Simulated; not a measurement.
## MgSc2S4 (Fd-3m): V_Mg, q = 0

One charge state (0) of a vacancy in MgSc2S4 (Fd-3m), run in a cell of 56 host atoms with 1 Mg taken out.

Method: plane-wave PAW DFT, PBEsol; relaxation and single points of a defect supercell.

## Step 1: The structure

The cell holds 55 atoms: 7 Mg, 16 Sc and 32 S. Its edges and angles: a = 10.581 Å, b = 10.581 Å, c = 10.581 Å, α = 90.0°, β = 90.0°, γ = 90.0°. It derives from MgSc2S4 (space group Fd-3m). Nearest the centre at fractional (0.250, 0.750, 0.750): S25 at 2.44 Å, S41 at 2.44 Å, S37 at 2.44 Å, S53 at 2.44 Å, Sc20 at 4.39 Å, Sc11 at 4.39 Å, Sc17 at 4.39 Å, Sc12 at 4.39 Å.

Known beforehand: the electronic dielectric constant, 6.61, and the static one, 15.67, from a response run on this crystal (DFPT, PBEsol) at that run's own cell.

The cell's shortest repeat is 10.6 Å.

Spin is on, and the cell's moment is fixed at 2 μB.

## Step 2: Relaxing the atoms, PBEsol

Random displacements of about 0.05 Å break the site symmetry at the start, so that the relaxation can reach a distorted minimum if there is one. Forces are taken at one point at (¼, ¼, ¼). The moment is locked at 2 μB to get this spin state; other moments, where tried, are runs of their own.

Input file q0_M2.relax/input.yaml:

```yaml
crystal:
  lattice:
    - [10.58071308, 0.0, 0.0]
    - [0.0, 10.58071308, 0.0]
    - [0.0, 0.0, 10.58071308]
  atoms:
    - { symbol: Mg, position: [0.0, 0.0, 0.0] }
    - { symbol: Mg, position: [0.0, 0.5, 0.5] }
    - { symbol: Mg, position: [0.5, 0.0, 0.5] }
    - { symbol: Mg, position: [0.5, 0.5, 0.0] }
    - { symbol: Mg, position: [0.25, 0.25, 0.25] }
    - { symbol: Mg, position: [0.75, 0.25, 0.75] }
    - { symbol: Mg, position: [0.75, 0.75, 0.25] }
    - { symbol: Sc, position: [0.125, 0.125, 0.625] }
    - { symbol: Sc, position: [0.125, 0.625, 0.125] }
    - { symbol: Sc, position: [0.625, 0.125, 0.125] }
    - { symbol: Sc, position: [0.625, 0.625, 0.625] }
    - { symbol: Sc, position: [0.375, 0.375, 0.625] }
    - { symbol: Sc, position: [0.375, 0.875, 0.125] }
    - { symbol: Sc, position: [0.875, 0.375, 0.125] }
    - { symbol: Sc, position: [0.875, 0.875, 0.625] }
    - { symbol: Sc, position: [0.375, 0.125, 0.875] }
    - { symbol: Sc, position: [0.375, 0.625, 0.375] }
    - { symbol: Sc, position: [0.875, 0.125, 0.375] }
    - { symbol: Sc, position: [0.875, 0.625, 0.875] }
    - { symbol: Sc, position: [0.125, 0.375, 0.875] }
    - { symbol: Sc, position: [0.125, 0.875, 0.375] }
    - { symbol: Sc, position: [0.625, 0.375, 0.375] }
    - { symbol: Sc, position: [0.625, 0.875, 0.875] }
    - { symbol: S, position: [0.38308278, 0.11691722, 0.11691722] }
    - { symbol: S, position: [0.38308278, 0.61691722, 0.61691722] }
    - { symbol: S, position: [0.88308278, 0.11691722, 0.61691722] }
    - { symbol: S, position: [0.88308278, 0.61691722, 0.11691722] }
    - { symbol: S, position: [0.36691722, 0.36691722, 0.86691722] }
    - { symbol: S, position: [0.36691722, 0.86691722, 0.36691722] }
    - { symbol: S, position: [0.86691722, 0.36691722, 0.36691722] }
    - { symbol: S, position: [0.86691722, 0.86691722, 0.86691722] }
    - { symbol: S, position: [0.36691722, 0.13308278, 0.63308278] }
    - { symbol: S, position: [0.36691722, 0.63308278, 0.13308278] }
    - { symbol: S, position: [0.86691722, 0.13308278, 0.13308278] }
    - { symbol: S, position: [0.86691722, 0.63308278, 0.63308278] }
    - { symbol: S, position: [0.11691722, 0.11691722, 0.38308278] }
    - { symbol: S, position: [0.11691722, 0.61691722, 0.88308278] }
    - { symbol: S, position: [0.61691722, 0.11691722, 0.88308278] }
    - { symbol: S, position: [0.61691722, 0.61691722, 0.38308278] }
    - { symbol: S, position: [0.38308278, 0.38308278, 0.38308278] }
    - { symbol: S, position: [0.38308278, 0.88308278, 0.88308278] }
    - { symbol: S, position: [0.88308278, 0.38308278, 0.88308278] }
    - { symbol: S, position: [0.88308278, 0.88308278, 0.38308278] }
    - { symbol: S, position: [0.13308278, 0.36691722, 0.63308278] }
    - { symbol: S, position: [0.13308278, 0.86691722, 0.13308278] }
    - { symbol: S, position: [0.63308278, 0.36691722, 0.13308278] }
    - { symbol: S, position: [0.63308278, 0.86691722, 0.63308278] }
    - { symbol: S, position: [0.13308278, 0.13308278, 0.86691722] }
    - { symbol: S, position: [0.13308278, 0.63308278, 0.36691722] }
    - { symbol: S, position: [0.63308278, 0.13308278, 0.36691722] }
    - { symbol: S, position: [0.63308278, 0.63308278, 0.86691722] }
    - { symbol: S, position: [0.11691722, 0.38308278, 0.11691722] }
    - { symbol: S, position: [0.11691722, 0.88308278, 0.61691722] }
    - { symbol: S, position: [0.61691722, 0.38308278, 0.61691722] }
    - { symbol: S, position: [0.61691722, 0.88308278, 0.11691722] }
  host:
    repeats: [1, 1, 1]
    atoms:
      - { symbol: Mg, position: [0.0, 0.0, 0.0] }
      - { symbol: Mg, position: [0.0, 0.5, 0.5] }
      # ... 54 more atoms of the perfect host
basis:
  ecutwfc: 420
  xc_grid: 2
hamiltonian:
  xc: pbesol
kpoints:
  mp_grid: { grid: [1, 1, 1], shift: [0.25, 0.25, 0.25] }
magnetization:
  spin_polarized: true
  initial_magnetization: 2
  spin_locking: { lock_magnetization: hard }
scf:
  occupations: { method: fixed }
  max_iter: 80
output:
  forces: true
  charged_corrections:
    epsilon: 6.61
    static_epsilon: 15.67
    defect_position: [0.25, 0.75, 0.75]
relax:
  f_tol: 0.02
  max_steps: 80
  random_displacement: { amplitude: 0.05, seed: 8258 }
checkpoint:
  write: "../q0_M2.relax.run"
  compress: false
  write_wavefunctions: true
  write_every: 100000
```

Started as:

```sh
$ dft run input.yaml --threads 4 --pin off --max-ram 14131MiB --backend cpu --events-out ev --progress --plain --runs-dir out
```

Numbers of over 12 decimals in the logs are rounded to 6 here.

The log of the run:

```text
[... repeated set-up lines and file paths are left out, and long positions are rounded to six places ...]
Engine: dft, aarch64-unknown-linux-gnu
Pseudopotentials: kind: paw
Pseudopotential: Mg, paw, valence charge 10, recommended cutoff 420 eV (normal), Mg.paw
Pseudopotential: Sc, paw, valence charge 11, recommended cutoff 420 eV (normal), Sc.paw
Pseudopotential: S, paw, valence charge 6, recommended cutoff 420 eV (normal), S.paw
Functional definition: PBEsol
  exchange = pbesol_x
  correlation = pbesol_c
Crystal: 55 atoms, lattice volume = 1184.527 Å³
Basis set: ecut = 420 eV, 23031 PW (Γ), exchange–correlation on 144×144×144 points (8 copies of the dense FFT grid, shifted against one another)
Bands: 275, of which v1, the nominal top of the filled ones, is band 219 counted from 1 (218 counted from 0)
Symmetry: 1 space group operations
k-points: 1
Non-local potential: Mg, projectors of the file, l = 0: 3, l = 1: 2, l = 2: 1
Non-local potential: Sc, projectors of the file, l = 0: 3, l = 1: 2, l = 2: 3, l = 3: 1
Non-local potential: S, projectors of the file, l = 0: 2, l = 1: 2, l = 2: 2
PAW form: soft (Blöchl's): semilocal exchange-correlation on the pseudo side does not see the compensation charge
PAW frozen core: Mg, regenerated for the run's functional, and the local potential with it (the file was generated under x = pbe(κ = 0.804, μ = 0.219515), c = pbe(β = 0.066725))
PAW frozen core: Sc, regenerated for the run's functional, and the local potential with it (the file was generated under x = pbe(κ = 0.804, μ = 0.219515), c = pbe(β = 0.066725))
PAW frozen core: S, regenerated for the run's functional, and the local potential with it (the file was generated under x = pbe(κ = 0.804, μ = 0.219515), c = pbe(β = 0.066725))
PAW one-centre angular grid: Mg, 110 points (default); XC on 64 Gauss nodes
PAW one-centre angular grid: Sc, 590 points (default); XC on 64 Gauss nodes
PAW one-centre angular grid: S, 110 points (default); XC on 64 Gauss nodes
Initial density: superposition of atomic densities (chi_scale 0.1, normalization cell, long waves kept (reshape's long-wave potential 0.18 eV rms))
Starting moments: Σ|m| = 2 μB on 55 of 55 sites
Initial wavefunctions: pseudopotential atomic-orbital guess
Functional: x = pbesol(κ = 0.804, μ = 0.123457), c = pbesol(β = 0.046)
SCF iter   1: F=—  HF=-75588.037012 eV  |F-HF|=—  |Δ(HF+E_count)|=         —  Δρ=2.11e-2 (↑1.91e-2 ↓2.11e-2)  dr2=4.65e1  dr2_m=5.94e-2  M=2.000 μB ∫|m|=2.010 μB  β_m=0.30  ethr=3.10e-3  ⟨swp⟩=3.0  Hψ=1672  notcnv=0  defer=98
preconditioner: auto → Resta (q_TF=auto, 2.311 Å⁻¹)  ε∞=7.1  [insulator: Δε(μ)=0.109 eV  Ē_g=6.949 eV  n_scr=250 (ndim 8)  ℏωp=17.2 eV  f_vac=0.004  ε∞_Penn≈7.1]
spin=Collinear: Resta preconditioning applied to the charge; magnetization (m = ρ↑ − ρ↓) channel mixes plain (no charge-response kernel on spin).
SCF iter   2: F=—  HF=-75582.219912 eV  |F-HF|=—  |Δ(HF+E_count)|=    5.82e0  Δρ=1.29e-2 (↑1.22e-2 ↓1.29e-2)  dr2=1.65e1  dr2_m=2.88e-2  M=2.000 μB ∫|m|=2.019 μB  β_m=0.49  ethr=3.10e-3  ⟨swp⟩=2.5  Hψ=667  notcnv=0  defer=105
SCF iter   3: F=—  HF=-75579.236569 eV  |F-HF|=—  |Δ(HF+E_count)|=    2.98e0  Δρ=4.77e-3 (↑4.55e-3 ↓4.77e-3)  dr2=1.91e0  dr2_m=6.07e-3  M=2.000 μB ∫|m|=2.074 μB  β_m=0.58  ethr=3.10e-3  ⟨swp⟩=2.5  Hψ=646  notcnv=0  defer=106
SCF iter   4: F=—  HF=-75579.038911 eV  |F-HF|=—  |Δ(HF+E_count)|=   1.98e-1  Δρ=1.95e-3 (↑1.59e-3 ↓1.95e-3)  dr2=2.48e-1  dr2_m=2.64e-3  M=2.000 μB ∫|m|=2.127 μB  β_m=0.68  ethr=4.36e-4  ⟨swp⟩=2.0  Hψ=646  notcnv=0  defer=107
SCF iter   5: F=—  HF=-75579.062285 eV  |F-HF|=—  |Δ(HF+E_count)|=   2.34e-2  Δρ=1.20e-3 (↑7.52e-4 ↓1.20e-3)  dr2=9.19e-2  dr2_m=1.83e-3  M=2.000 μB ∫|m|=2.136 μB  β_m=0.70  ethr=5.67e-5  ⟨swp⟩=3.0  Hψ=651  notcnv=0  defer=108
SCF iter   6: F=—  HF=-75579.076675 eV  |F-HF|=—  |Δ(HF+E_count)|=   1.44e-2  Δρ=3.40e-4 (↑3.15e-4 ↓3.40e-4)  dr2=6.62e-3  dr2_m=4.28e-5  M=2.000 μB ∫|m|=2.141 μB  β_m=0.85  ethr=2.10e-5  ⟨swp⟩=2.5  Hψ=787  notcnv=0  defer=108
SCF iter   7: F=—  HF=-75579.085324 eV  |F-HF|=—  |Δ(HF+E_count)|=   8.65e-3  Δρ=1.81e-4 (↑1.39e-4 ↓1.81e-4)  dr2=2.20e-3  dr2_m=2.61e-5  M=2.000 μB ∫|m|=2.140 μB  β_m=0.80  ethr=1.51e-6  ⟨swp⟩=2.0  Hψ=707  notcnv=0  defer=108
SCF iter   8: F=—  HF=-75579.086234 eV  |F-HF|=—  |Δ(HF+E_count)|=   9.11e-4  Δρ=6.36e-5 (↑4.12e-5 ↓6.36e-5)  dr2=2.43e-4  dr2_m=5.46e-6  M=2.000 μB ∫|m|=2.139 μB  β_m=0.86  ethr=5.02e-7  ⟨swp⟩=2.0  Hψ=649  notcnv=0  defer=108
SCF iter   9: F=—  HF=-75579.086353 eV  |F-HF|=—  |Δ(HF+E_count)|=   1.19e-4  Δρ=3.44e-5 (↑2.05e-5 ↓3.44e-5)  dr2=7.96e-5  dr2_m=1.46e-6  M=2.000 μB ∫|m|=2.139 μB  β_m=0.81  ethr=5.55e-8  ⟨swp⟩=2.0  Hψ=647  notcnv=0  defer=108
SCF iter  10: F=-75579.086374 eV  HF=-75579.086375 eV  |F-HF|=1.20e-6  |Δ(HF+E_count)|=   2.22e-5  Δρ=9.73e-6 (↑8.87e-6 ↓9.73e-6)  dr2=6.59e-6  dr2_m=2.94e-8  M=2.000 μB ∫|m|=2.138 μB  ethr=2.28e-9  ⟨swp⟩=3.0  Hψ=1645  notcnv=0
SCF 1 converged in 10 iterations: F = -75579.086374 eV  dr2 = 6.59e-6
  greatest PAW one-centre occupation: 1.000 electrons in one spin orbital (limit 2), on the Mg atom at site 6 (counted from 0), in its partial waves of l = 0
relax step   1: F+E_penalty+E_count = -75579.08637429 eV  Δ(F+E_penalty+E_count) = +0.000e0 eV  max|allowed force component| = 9.772e-1 eV/Å  Δτ_max = 0.0000 Å  (10 SCF iters, dr2 threshold 1.00e-5 eV, accepted)
[... the SCF cycles and remarks between the steps are left out from here to the last step ...]
relax step   2: F+E_penalty+E_count = -75579.66255056 eV  Δ(F+E_penalty+E_count) = -5.762e-1 eV  max|allowed force component| = 3.589e-1 eV/Å  Δτ_max = 0.1390 Å  (6 SCF iters, dr2 threshold 5.97e-5 eV, accepted)
relax step   3: F+E_penalty+E_count = -75579.77132166 eV  Δ(F+E_penalty+E_count) = -1.088e-1 eV  max|allowed force component| = 1.660e-1 eV/Å  Δτ_max = 0.0865 Å  (6 SCF iters, dr2 threshold 8.05e-6 eV, accepted)
relax step   4: F+E_penalty+E_count = -75579.78798308 eV  Δ(F+E_penalty+E_count) = -1.666e-2 eV  max|allowed force component| = 2.225e-2 eV/Å  Δτ_max = 0.0393 Å  (6 SCF iters, dr2 threshold 3.72e-6 eV, accepted)
relax step   5: F+E_penalty+E_count = -75579.78813849 eV  Δ(F+E_penalty+E_count) = -1.554e-4 eV  max|allowed force component| = 2.288e-2 eV/Å  Δτ_max = 0.0099 Å  (7 SCF iters, accepted)
relax step   6: F+E_penalty+E_count = -75579.77511674 eV  Δ(F+E_penalty+E_count) = +1.302e-2 eV  max|allowed force component| = 1.415e-1 eV/Å  Δτ_max = 0.0302 Å  (8 SCF iters, rejected (line search))
SCF iter   1: F=—  HF=-75579.794262 eV  |F-HF|=—  |Δ(HF+E_count)|=         —  Δρ=9.34e-4 (↑5.12e-4 ↓9.34e-4)  dr2=4.87e-2  dr2_m=1.57e-3  M=2.000 μB ∫|m|=2.149 μB  β_m=0.30  ethr=1.27e-4  ⟨swp⟩=4.5  Hψ=960  notcnv=0  defer=107
SCF iter   2: F=—  HF=-75579.789027 eV  |F-HF|=—  |Δ(HF+E_count)|=   5.24e-3  Δρ=5.01e-4 (↑3.49e-4 ↓5.01e-4)  dr2=1.15e-2  dr2_m=4.14e-4  M=2.000 μB ∫|m|=2.148 μB  β_m=0.44  ethr=1.11e-5  ⟨swp⟩=2.0  Hψ=692  notcnv=0  defer=108
SCF iter   3: F=—  HF=-75579.787439 eV  |F-HF|=—  |Δ(HF+E_count)|=   1.59e-3  Δρ=1.42e-4 (↑1.35e-4 ↓1.42e-4)  dr2=5.49e-4  dr2_m=2.13e-5  M=2.000 μB ∫|m|=2.147 μB  β_m=0.62  ethr=2.63e-6  ⟨swp⟩=2.5  Hψ=655  notcnv=0  defer=107
SCF iter   4: F=—  HF=-75579.787380 eV  |F-HF|=—  |Δ(HF+E_count)|=   5.93e-5  Δρ=2.48e-5 (↑2.47e-5 ↓2.48e-5)  dr2=3.44e-5  dr2_m=1.08e-6  M=2.000 μB ∫|m|=2.147 μB  β_m=0.67  ethr=1.25e-7  ⟨swp⟩=2.0  Hψ=708  notcnv=0  defer=106
SCF iter   5: F=—  HF=-75579.788312 eV  |F-HF|=—  |Δ(HF+E_count)|=   9.32e-4  Δρ=9.26e-6 (↑8.74e-6 ↓9.26e-6)  dr2=5.61e-6  dr2_m=8.65e-8  M=2.000 μB ∫|m|=2.147 μB  β_m=0.78  ethr=7.85e-9  ⟨swp⟩=2.0  Hψ=682  notcnv=0  defer=98
SCF iter   6: F=—  HF=-75579.788313 eV  |F-HF|=—  |Δ(HF+E_count)|=   1.15e-6  Δρ=3.50e-6 (↑2.76e-6 ↓3.50e-6)  dr2=9.41e-7  dr2_m=9.83e-9  M=2.000 μB ∫|m|=2.147 μB  β_m=0.86  ethr=1.28e-9  ⟨swp⟩=2.0  Hψ=777  notcnv=0  defer=98
SCF iter   7: F=—  HF=-75579.788313 eV  |F-HF|=—  |Δ(HF+E_count)|=   2.49e-7  Δρ=1.76e-6 (↑1.22e-6 ↓1.76e-6)  dr2=2.47e-7  dr2_m=3.11e-9  M=2.000 μB ∫|m|=2.147 μB  β_m=0.88  ethr=2.15e-10  ⟨swp⟩=2.0  Hψ=802  notcnv=0  defer=98
iter 8 did not close the SCF: its close was put off for a magnetic moment that had not settled (scf_convergence_deferred on its scf_iter line)
SCF iter   8: F=-75579.788313 eV  HF=-75579.788313 eV  |F-HF|=9.76e-9  |Δ(HF+E_count)|=   5.60e-8  Δρ=7.04e-7 (↑5.62e-7 ↓7.04e-7)  dr2=3.97e-8  dr2_m=4.91e-10  M=2.000 μB ∫|m|=2.147 μB  β_m=0.87  ethr=2.28e-11  ⟨swp⟩=3.0  Hψ=1388  notcnv=0
SCF iter   9: F=-75579.788313 eV  HF=-75579.788313 eV  |F-HF|=1.02e-10  |Δ(HF+E_count)|=   8.88e-9  Δρ=2.55e-7 (↑1.99e-7 ↓2.55e-7)  dr2=5.47e-9  dr2_m=4.99e-11  M=2.000 μB ∫|m|=2.147 μB  ethr=9.07e-12  ⟨swp⟩=1.0  Hψ=1208  notcnv=0
SCF 7 converged in 9 iterations: F = -75579.788313 eV  dr2 = 5.47e-9
relax step   7: F+E_penalty+E_count = -75579.78831321 eV  Δ(F+E_penalty+E_count) = -1.747e-4 eV  max|allowed force component| = 1.775e-2 eV/Å  Δτ_max = 0.0070 Å  (9 SCF iters, accepted)
NSCF: frozen V_eff on 1 k-points
the band table was solved once a step of the walk had ended and its energy, with any forces and stress, was formed, with the checks that follow a solve (2396 applications of the Hamiltonian). They found nothing against the state; [...]
SCF converged after 9 iterations
Stability checked in part: among states of this total moment the steps that led to this state did not find it unstable. No probe was made; neither looks for a lower state of another moment (fixed_total_moment; see scf.lower_state_search)
Magnetization: 2.0000 μB (220.0000 up, 218.0000 down)
Absolute magnetization: 2.1523 μB (∫|ρ↑−ρ↓|, with the PAW one-centre terms)
Spin contamination: 0.0014 ħ² per cell (⟨S²⟩ above its minimum at these occupations)
Per-site moments (μB) at R_I (Å): [(0.00124714, 1.003322), (0.000963306, 1.003246), (0.00123248, 1.003781), [... 52 left out ...]
Free energy (F): -75579.788313 eV
Harris-Foulkes:  -75579.788313 eV  (|F-HF|=1.02e-10)
Internal energy: -75579.788313 eV  (E = F + TS)
E sigma→0 (E₀):  -75579.788313 eV
Fermi energy:    5.579520 (↑ 5.579520, ↓ 5.413555) eV
--- Per-component energies (eV) ---
  E_band       = -5565.514629
  E_kinetic    = 8156.072993
  E_local      = -32673.438576  (includes V_loc(G=0)·N_el)
  E_nonlocal   = 2880.583009
  E_hartree    = 11701.811384
  E_xc         = -4962.817802
  E_vxc        = -5155.827268  (∫ρ·V_xc dr)
  E_paw        = -35559.647723  (= ΣΔE_a)
  E_vpaw       = -2176.528587  (= ΣTr[D̂ρ^β])
  E_aug_tail   = 0.000196  (compensation charges beyond the density's cutoff)
  E_ewald      = -25126.810609
  E_core_change = 4.458814  (= ΣΔE_core)
  E_smearing   = -0.000000  (= −TS)
  E_closure    = 0.000000  (closes the sum)
  Σ components = -75579.788313   (vs F -75579.788313, Δ=0.00e0)
--- Forces (eV/Å), atoms counted from 1 ---
  atom   1  Mg     0.00406875    -0.00228178     0.00150338
  atom   2  Mg    -0.00228239    -0.00123462    -0.00747970
  [... 5 atoms left out ...]
  atom   8  Sc     0.00564095    -0.00567381     0.00273934
  [... 3 atoms left out ...]
  atom  12  Sc     0.00097673     0.00278961    -0.00080170
  atom  13  Sc    -0.01491124    -0.01218955     0.01535884
  [... 1 atom left out ...]
  atom  15  Sc     0.00594841    -0.00391309    -0.00004927
  [... 3 atoms left out ...]
  atom  19  Sc     0.00168641    -0.00073328     0.00589115
  atom  20  Sc     0.00010236     0.00022566     0.01020627
  [... 4 atoms left out ...]
  atom  25  S      0.00701172    -0.00086230    -0.00516874
  [... 11 atoms left out ...]
  atom  37  S     -0.00372986    -0.01139379    -0.01774783
  [... 3 atoms left out ...]
  atom  41  S      0.00841933    -0.00754748    -0.00296818
  [... 11 atoms left out ...]
  atom  53  S     -0.00014161     0.00379277    -0.00525653
  [... 2 atoms left out ...]
  max |Σ_I F_I| component: 1.57e-5 eV/Å
--- Band table (eV) ---
  k-point 0 ↑: bands = ["-68.7152", "-68.7076", "-68.7039", "-68.7035", [... 267 left out ...] "9.8262", "9.8282", "9.8852", "9.9486"]
  k-point 0 ↓: bands = ["-68.7150", "-68.7074", "-68.7038", "-68.7034", [... 267 left out ...] "9.8346", "9.8375", "9.8917", "9.9563"]
--- Relaxed structure (7 steps of the walk, 6 accepted, 0 SCFs on fresh bases) ---
  F+E_penalty+E_count = -75579.78831321 eV   max|allowed force component| = 1.775e-2 eV/Å
  atoms:
    - { symbol: Mg, position: [0.002140, -0.002301, -0.002124] }
    - { symbol: Mg, position: [0.002920, 0.502574, 0.502971] }
    [... 5 atoms left out ...]
    - { symbol: Sc, position: [0.126033, 0.119317, 0.626025] }
    [... 3 atoms left out ...]
    - { symbol: Sc, position: [0.374613, 0.379759, 0.625814] }
    - { symbol: Sc, position: [0.374890, 0.874653, 0.118003] }
    [... 1 atom left out ...]
    - { symbol: Sc, position: [0.880106, 0.874312, 0.625834] }
    [... 3 atoms left out ...]
    - { symbol: Sc, position: [0.880154, 0.625587, 0.874605] }
    - { symbol: Sc, position: [0.125919, 0.379893, 0.874562] }
    [... 4 atoms left out ...]
    - { symbol: S, position: [0.382825, 0.616553, 0.616872] }
    [... 11 atoms left out ...]
    - { symbol: S, position: [0.116959, 0.616769, 0.883110] }
    [... 3 atoms left out ...]
    - { symbol: S, position: [0.382099, 0.882026, 0.882192] }
    [... 11 atoms left out ...]
    - { symbol: S, position: [0.116891, 0.882536, 0.616911] }
    [... 2 atoms left out ...]
```

It took 2.8 min on 4 threads of Arm Neoverse V2, shared host; peak memory 3.4 GiB.

Relaxation path:

```
step  energy less that of the first step (eV)  largest force component (eV/Å)
   1                                   0.0000                          0.9772
   2                                  -0.5762                          0.3589
   3                                  -0.6849                          0.1660
   4                                  -0.7016                          0.0223
   5                                  -0.7018                          0.0229
   6                                  -0.6887                          0.1415
   7                                  -0.7019                          0.0177
```

Relaxation step 6 was tried and not accepted.

The atoms that moved most (Å, from the sites as typed, ahead of the random displacement, the mean shift of all atoms taken out):

```
atom      dx      dy      dz  length
Sc13  -0.002  -0.002  -0.075   0.075
Sc23  -0.075  -0.002  -0.002   0.075
Sc16  -0.001  -0.074  -0.001   0.074
 Sc8   0.010  -0.058   0.010   0.060
 Sc9   0.009   0.009  -0.058   0.060
Sc11  -0.058   0.010   0.010   0.059
Sc20   0.009   0.054  -0.006   0.055
Sc19   0.053   0.008  -0.005   0.054
```

The largest force component ends at 0.0177 eV/Å, within the tolerance of 0.02 eV/Å. The energy fell by 0.70 eV, counted from the randomly displaced start.

The atoms nearest to the centre after the run:

```
atom  distance (Å)
 S41         2.421
 S53         2.436
 S37         2.440
 S25         2.440
Sc16         4.318
Sc13         4.318
Sc23         4.319
 Sc8         4.326
 Sc9         4.330
Sc11         4.330
Sc15         4.333
Sc21         4.333
Sc19         4.334
Sc20         4.335
Sc17         4.336
Sc12         4.337
```

[end of part 1 of 2]

[Logs are printed without paths, hosts, clocks, repeated set-up lines and the standing remarks that a program may print on its own settings, such as how far it seeks lower states.]

[Hosts, paths, dates, database ids (printed as entryN), source tags and the programs' standing remarks are cut or masked in the printed files.]

[A defect's name tells the site on which it was built; relaxed atoms can leave that site.]

[For some hosts the program warned that the k-mesh of the response run may be too coarse for force constants and the static dielectric constant; such warnings are not shown here.]
